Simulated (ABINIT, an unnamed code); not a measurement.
## AlAs (F-43m): third-order response

Wanted: vibrational spectra of AlAs (F-43m) from linear and non-linear response.

Main program and level: ABINIT 10.8.3; DFT LDA, scalar-relativistic, plane waves, HGH norm-conserving pseudopotentials.

Report form: the programs' logs are mostly left out.

### 1. Set-up

Symmetry: F-43m, No. 216, cubic system. Conventional cell: a = 5.625 Å, b = 5.625 Å, c = 5.625 Å, α = 90.00°, β = 90.00°, γ = 90.00°. Al has 4 As at 2.44 Å nearest. As has 4 Al at 2.44 Å nearest. Farther neighbours are not listed.

Coordinates:

```cif
data_structure
_symmetry_space_group_name_H-M 'F-43m'
_symmetry_Int_Tables_number 216
_cell_length_a 5.6245
_cell_length_b 5.6245
_cell_length_c 5.6245
_cell_angle_alpha 90.000
_cell_angle_beta 90.000
_cell_angle_gamma 90.000
_cell_volume 177.93
loop_
_atom_site_label
_atom_site_type_symbol
_atom_site_symmetry_multiplicity
_atom_site_Wyckoff_symbol
_atom_site_fract_x
_atom_site_fract_y
_atom_site_fract_z
_atom_site_occupancy
Al1 Al 4 a 0.00000 0.00000 0.00000 1
As1 As 4 d 0.25000 0.25000 0.75000 1
```

### 2. Relaxation

The harmonic expansion starts where the forces on the atoms vanish, and stress shifts the frequencies, so cell and atoms are relaxed with tight thresholds.

The starting cell comes from a relaxation made beforehand in the unnamed code (LDA, PseudoDojo NC).

Contents of relax.abi:

```
# relaxation
ionmov 2
optcell 2
ecutsm 0.5
dilatmx 1.08
ntime 40
tolmxf 2.0d-06
tolvrs 1.0d-14
prtwf 0
prtden 0
chksymtnons 0

# basis, mesh and filling
ecut 20.0
ixc 7
ngkpt 8 8 8
nshiftk 1
shiftk 0.0 0.0 0.0
istwfk *1
occopt 1
nband 4
nstep 100
diemac 9.0
prtebands 0
prtgsr 0

# cell and atoms
acell 7.515693105 7.515693105 7.515693105
rprim 
    0.0 0.7071067812 0.7071067812
    0.7071067812 0.0 0.7071067812
    0.7071067812 0.7071067812 0.0
ntypat 2
znucl 13 33
natom 2
typat 1 2
xred 
    0.0 0.0 0.0
    0.25 0.25 0.25
pp_dirpath "./pseudo"
pseudos "Al.hgh, As.hgh"
```

Command:

```console
$ OMP_NUM_THREADS=1 mpirun -n 2 abinit relax.abi > relax.log
```

Hardware: 2 MPI ranks of Intel Xeon 6975P-C (Granite Rapids), shared host.

Relaxation path:

```tsv
step	energy less that of the first step (eV)	largest force (eV/Å)	volume (Å³)
1	0.0000	0.0000	44.48
2	-0.0002	0.0000	44.42
3	-0.0004	0.0000	44.20
4	-0.0004	0.0000	44.20
```

```tsv
conventional cell, symmetrised	before	after	change
a (Å)	5.625	5.613	-0.2 %
b (Å)	5.625	5.613	-0.2 %
c (Å)	5.625	5.613	-0.2 %
volume (Å³/atom)	22.24	22.10	-0.6 %
```

Final coordinates:

```cif
data_structure
_symmetry_space_group_name_H-M 'P 1'
_symmetry_Int_Tables_number 1
_cell_length_a 3.9687
_cell_length_b 3.9687
_cell_length_c 3.9687
_cell_angle_alpha 60.000
_cell_angle_beta 60.000
_cell_angle_gamma 60.000
_cell_volume 44.20
loop_
_atom_site_label
_atom_site_type_symbol
_atom_site_fract_x
_atom_site_fract_y
_atom_site_fract_z
_atom_site_occupancy
Al1 Al 0.00000 0.00000 0.00000 1
As2 As 0.25000 0.25000 0.25000 1
```

Read from the output:

```yaml
volume_per_atom: 22.10 Å³
pressure: -5.13e-5 GPa
```

The volume changes by -0.6 % from the cell with which this run began.

### 3. Self-consistent run for the response

The response is built on these wavefunctions, so the potential is converged far more tightly than an energy would need. The mesh is shifted off Γ, since shifted meshes converge sums over the zone faster.

Contents of gs.abi:

```
# ground state
tolvrs 1.0d-16
prtden 1
prtwf 1

# basis, mesh and filling
ecut 20.0
ixc 7
ngkpt 6 6 6
nshiftk 4
shiftk 
    0.5 0.5 0.5
    0.5 0.0 0.0
    0.0 0.5 0.0
    0.0 0.0 0.5
istwfk *1
occopt 1
nband 4
nstep 100
diemac 9.0
prtebands 0
prtgsr 0

# cell and atoms
acell 7.499758353 7.499758353 7.499758353
rprim 
    0.0 0.7071067812 0.7071067812
    0.7071067812 0.0 0.7071067812
    0.7071067812 0.7071067812 0.0
ntypat 2
znucl 13 33
natom 2
typat 1 2
xred 
    0.0 0.0 0.0
    0.25 0.25 0.25
pp_dirpath "./pseudo"
pseudos "Al.hgh, As.hgh"
```

Command:

```console
$ OMP_NUM_THREADS=1 mpirun -n 2 abinit gs.abi > gs.log
```

Hardware: 2 MPI ranks.

This step gave:

| Item | Value |
| --- | --- |
| pressure | -0.2922 GPa |

The cell stands at -0.29 GPa: the relaxation ran with a smoothed cutoff and on another k mesh.

### 4. The gap at rest

Empty bands on the ground state's density check that the gap assumed so far is there in this cell.

Contents of gap.abi:

```
# empty bands on the ground state's density
iscf -2
getden_filepath "gso_DEN"
tolwfr 1.0d-12
nbdbuf 2
prtwf 0

# basis, mesh and filling
ecut 20.0
ixc 7
ngkpt 8 8 8
nshiftk 1
shiftk 0.0 0.0 0.0
istwfk *1
occopt 1
nband 8
nstep 100
diemac 9.0
prtebands 0
prtgsr 0

# cell and atoms
acell 7.499758353 7.499758353 7.499758353
rprim 
    0.0 0.7071067812 0.7071067812
    0.7071067812 0.0 0.7071067812
    0.7071067812 0.7071067812 0.0
ntypat 2
znucl 13 33
natom 2
typat 1 2
xred 
    0.0 0.0 0.0
    0.25 0.25 0.25
pp_dirpath "./pseudo"
pseudos "Al.hgh, As.hgh"
```

Command:

```console
$ OMP_NUM_THREADS=1 mpirun -n 2 abinit gap.abi > gap.log
```

Read from the output:

- gap on the k-mesh: 1.329 eV

In this cell the gap on the mesh is 1.3 eV, indirect (smallest direct 2.1 eV), so fixed occupations hold.

### 5. Linear response at Γ

The derivative of the wavefunctions by k comes first, since the response to a field is built on it; then the field and the displacements that symmetry doesn't supply are solved at q = 0. By the 2n+1 theorem the first-order wavefunctions also give third derivatives: Raman tensors and the non-linear susceptibility.

It reads the wavefunctions written in step 3.

Contents of dfpt_gamma.abi:

```
ndtset 3

# common to the responses
getwfk_filepath "gso_WFK"
kptopt 2
nqpt 1
qpt 0.0 0.0 0.0
asr 0
chneut 0

# d/dk
rfelfd1 2
rfdir1 1 1 1
iscf1 -3
tolwfr1 1.0d-20

# displacements, field
rfphon2 1
rfatpol2 1 2
rfdir2 1 1 1
rfelfd2 3
getddk2 1
tolvrs2 1.0d-10
prepanl2 1
prtden2 1

# third order
optdriver3 5
getden_filepath3 "gso_DEN"
get1den3 2
get1wf3 2
getddk3 1
d3e_pert1_elfd3 1
d3e_pert1_phon3 1
d3e_pert1_atpol3 1 2
d3e_pert1_dir3 1 1 1
d3e_pert2_elfd3 1
d3e_pert2_dir3 1 1 1
d3e_pert3_elfd3 1
d3e_pert3_dir3 1 1 1
usepead3 1
tolvrs3 1.0d-10

# basis, mesh and filling
ecut 20.0
ixc 7
ngkpt 6 6 6
nshiftk 4
shiftk 
    0.5 0.5 0.5
    0.5 0.0 0.0
    0.0 0.5 0.0
    0.0 0.0 0.5
istwfk *1
occopt 1
nband 4
nstep 100
diemac 9.0
prtebands 0
prtgsr 0

# cell and atoms
acell 7.499758353 7.499758353 7.499758353
rprim 
    0.0 0.7071067812 0.7071067812
    0.7071067812 0.0 0.7071067812
    0.7071067812 0.7071067812 0.0
ntypat 2
znucl 13 33
natom 2
typat 1 2
xred 
    0.0 0.0 0.0
    0.25 0.25 0.25
pp_dirpath "./pseudo"
pseudos "Al.hgh, As.hgh"
```

Command:

```console
$ OMP_NUM_THREADS=1 mpirun -n 2 abinit dfpt_gamma.abi > dfpt_gamma.log
```

This step gave:

```
miss of the charge sum rule                                       : 0.004297 e
largest acoustic frequency at the zone centre before the sum rule : 1.66 cm⁻¹
highest optical zone-centre mode (no LO-TO term)                  : 357.5 cm⁻¹
lowest optical zone-centre mode                                   : 357.5 cm⁻¹
mean high-frequency dielectric constant                           : 9.404
largest Born charge in size (third of the trace)                  : 2.143 e
```

Born charge (rows field, columns displacement), before the sum rule (e), principal values of the symmetric part by kind of site:

```tsv
atom	atoms with these values	low	middle	high	mean
Al1	1	2.14	2.14	2.14	2.14
As2	1	-2.14	-2.14	-2.14	-2.14
```

In full for Al1:

```
2.14 0.00 0.00
0.00 2.14 0.00
0.00 0.00 2.14
```

High-frequency dielectric tensor:

```
9.40 0.00 0.00
0.00 9.40 0.00
0.00 0.00 9.40
```

The acoustic modes at Γ come out as far as 1.7 cm⁻¹ from zero, where they should vanish, a small numerical error; the Born charges miss their sum rule by 0.0043 e, which is good.

### 6. Zone-centre analysis

anaddb reads the merged derivatives, imposes the acoustic sum rule and charge neutrality, and adds the LO-TO term along chosen directions.

Contents of anaddb.abi:

```
ddb_filepath "gamma_DDB"
output_file "anaddb.abo"
outdata_prefix "anaddb"
asr 1
chneut 1
enunit 2
eivec 1
nph1l 1
qph1l 0.0 0.0 0.0 1.0
dieflag 1
nph2l 3
qph2l 
    1.0 0.0 0.0 0.0
    0.0 0.0 1.0 0.0
    1.0 1.0 1.0 0.0
nlflag 1
ramansr 1
alphon 1
prtmbm 1
```

Contents of mrgddb.in:

```
gamma_DDB
merged
3
dfpt_gammao_DS2_DDB
dfpt_gammao_DS3_DDB
gso_DDB
```

Command:

```console
$ mrgddb < mrgddb.in > mrgddb.log
$ OMP_NUM_THREADS=1 anaddb anaddb.abi > anaddb.log
```

Hardware: 1 thread.

This step gave:

- mean static dielectric constant: 11.42
- highest mode moved by the LO-TO term: 393.9 cm⁻¹

No LO-TO term; unit eigenvectors of the mass-weighted matrix, from anaddb's displacements. Modes at Γ, with each element's share of the kinetic energy:

```tsv
mode	frequency (cm⁻¹)	symmetry	Al %	As %
1	0.0	acoustic	26	74
2	0.0	acoustic	26	74
3	0.0	acoustic	26	74
4	357.5	T2	74	26
5	357.5	T2	74	26
6	357.5	T2	74	26
```

Displacements in mode 4 (357.5 cm⁻¹), the largest set to 1:
```
Al1  0.00  0.00 -1.00
As2  0.00  0.00  0.36
```

Trace of the oscillator strength, degenerate modes summed. Infrared lines, with heights relative to the strongest:

```tsv
position (cm⁻¹)	lines merged	IR intensity, relative
358	3	100
```

From anaddb's Raman susceptibilities, degenerate modes summed; transverse modes, the longitudinal lines of polar modes are not listed. Raman lines, with heights relative to the strongest:

```tsv
position (cm⁻¹)	lines merged	Raman activity (Å⁴/amu), powder, relative
358	3	100
```

Static dielectric tensor (ions relaxed, fixed cell):

```
11.42  0.00  0.00
 0.00 11.42  0.00
 0.00  0.00 11.42
```

Non-linear optical d (pm/V). Tensor:

```tsv
field along	xx	yy	zz	yz	xz	xy
x	0	0	0	31.94	0	0
y	0	0	0	0	31.94	0
z	0	0	0	0	0	31.94
```

The rule moves no optical mode by more than 0.1 cm⁻¹.

### 7. Sum rules set otherwise (asr 0)

Without the rule the raw error of the acoustic modes shows.

anaddb.abi: that of step 6 with these lines changed.

```diff
@@ -3,4 +3,4 @@
 outdata_prefix "anaddb"
-asr 1
-chneut 1
+asr 0
+chneut 0
 enunit 2
```

mrgddb.in is that of step 6.

Hardware: 1 thread.

Read from the output:

* mean static dielectric constant: 11.41

Zone-centre frequencies as printed; negative means imaginary. Modes:

```tsv
mode	frequency (cm⁻¹)
1	1.66
2	1.66
3	1.66
4	357.5
5	357.5
6	357.5
```

### 8. A second program

The same cell goes through another code, with its own cutoff. The potentials differ. Its k mesh is centred on Γ.

This step: DFT LDA, scalar-relativistic, plane waves, PseudoDojo norm-conserving pseudopotentials (unnamed code).

Contents of input.yaml:

```yaml
crystal:
  lattice:
    - [0.0, 2.8062955366, 2.8062955366]
    - [2.8062955366, 0.0, 2.8062955366]
    - [2.8062955366, 2.8062955366, 0.0]
  atoms:
    - { symbol: Al, position: [0.0, 0.0, 0.0] }
    - { symbol: As, position: [0.25, 0.25, 0.25] }
kpoints:
  mp_grid: { grid: [8, 8, 8] }
hamiltonian:
  xc: lda
  pseudopotentials: { kind: nc, accuracy: standard }
scf:
  occupations: { method: fixed }
output:
  eigenvalues: true
phonons:
  method: dfpt
  dielectric: true
  rigid_motions: translations
  raman: true
```

Command:

```console
$ dft run input.yaml --threads 2 --pin off --max-ram 4096MiB --backend cpu --events-out ev --progress --plain --runs-dir out
```

The job ended after 95 s (2 threads; peak memory 1 GiB).

Read from the output:

* gap on the k-mesh: 1.311 eV
* sum-rule residual before enforcement: 6.96e-4 eV/Å²
* miss of the charge sum rule: 0.001087 e
* estimated error of the dielectric tensor: 0.03005
* estimated error of the Born charges: 0.01639 e
* highest optical zone-centre mode (no LO-TO term): 361.5 cm⁻¹
* lowest optical zone-centre mode: 361.5 cm⁻¹
* mean high-frequency dielectric constant: 9.360
* largest Born charge in size (third of the trace): 2.127 e
* mean static dielectric constant: 11.30
* highest mode moved by the LO-TO term: 397.3 cm⁻¹

Transverse modes. Lines of the infrared spectrum (strongest = 100):

```tsv
position (cm⁻¹)	label	IR intensity ((D/Å)²/amu), degenerate modes summed, relative
362	T2	100
```

Activity x (w_L - w)^4 (n + 1)/w, 532 nm, 300 K. Raman lines, with heights relative to the strongest:

```tsv
position (cm⁻¹)	label	Stokes intensity, strongest 100
362	T2	100
```

The log warns that the force constants on this k mesh are to be taken as unconverged.

### 9. Side by side: ABINIT HGH and the unnamed code, PseudoDojo

Worked out from the results:

| Quantity | Value |
| --- | --- |
| root-mean-square difference | 4 cm⁻¹ |
| largest difference | 4 cm⁻¹ |

Optical modes, paired by symmetry label. Frequencies side by side, by row:

```tsv
q (reciprocal lattice)	mode	ABINIT HGH (cm⁻¹)	unnamed code, PseudoDojo (cm⁻¹)
0 0 0	4	357.5	361.5
0 0 0	5	357.5	361.5
0 0 0	6	357.5	361.5
```

The two runs side by side. Further quantities:

```tsv
quantity	ABINIT HGH	unnamed code, PseudoDojo
mean ε∞	9.404	9.36
largest Born charge in size (e; the first before, the second after the charge sum rule)	2.143	2.127
summed IR intensity ((D/Å)²/amu)	15.99	15.79
summed Raman activity (Å⁴/amu)	216.7	200.6
```

At the zone centre the largest difference (acoustic modes at Γ apart) is 1 % of the highest mode; the summed Raman activity differs by 8.0 %.

### 10. Results

```json
{
 "space group after relaxation": "F-43m",
 "volume per atom": "22.1 Å³",
 "highest optical zone-centre mode (no LO-TO term)": "357.5 cm⁻¹",
 "highest mode moved by the LO-TO term": "393.9 cm⁻¹",
 "mean high-frequency dielectric constant": "9.40",
 "largest Born charge in size (third of the trace)": "2.14 e",
 "mean static dielectric constant": "11.4",
 "imaginary optical modes at the zone centre (no q mesh in this session)": "none",
 "largest difference from the unnamed code, PseudoDojo": "4 cm⁻¹"
}
```

In words: The largest Raman activity of AlAs (F-43m) lies at 358 cm⁻¹ and the strongest infrared line at 358 cm⁻¹ (transverse modes). At the LDA level the optical modes of AlAs (F-43m) at the zone centre (no LO-TO term) lie at 358 cm⁻¹. Along the directions run, the highest mode that the macroscopic field moves lies at 394 cm⁻¹. Lattice motion raises the mean dielectric constant from 9.404 to 11.42. The Raman intensities rest on static tensors of the transverse modes; green light lies near or above this gap, where resonance changes them. The Born charge of Al is 2.139 e against a formal charge of +3: moving the atom carries less polarisation than a rigid ion would, as is usual in tetrahedral, largely covalent crystals. The Lyddane-Sachs-Teller relation holds: (ωLO/ωTO)² is 1.21 and ε₀/ε∞ is 1.21. ABINIT HGH and the unnamed code, PseudoDojo differ by 4.0 cm⁻¹ in the root mean square and by 4.0 cm⁻¹ at most, 1.1 % of the highest mode compared (acoustic modes at Γ left out); the two use different potentials, and the cell was not relaxed for the second set. These are harmonic frequencies at zero temperature: anharmonic shifts and linewidths and thermal expansion are left out. The HGH files keep few electrons and have no core correction, which is cheap but rough for As. The unnamed code's log warns that force constants on this k mesh are to be taken as unconverged.

[Host names and launcher messages were left out of these logs when they were recorded.]

[Logs are printed without paths, hosts, clocks, repeated set-up lines and the standing remarks that a program may print on its own settings, such as how far it seeks lower states.]

[Hosts, paths, dates, database ids (printed as entryN), source tags and the programs' standing remarks are cut or masked in the printed files.]
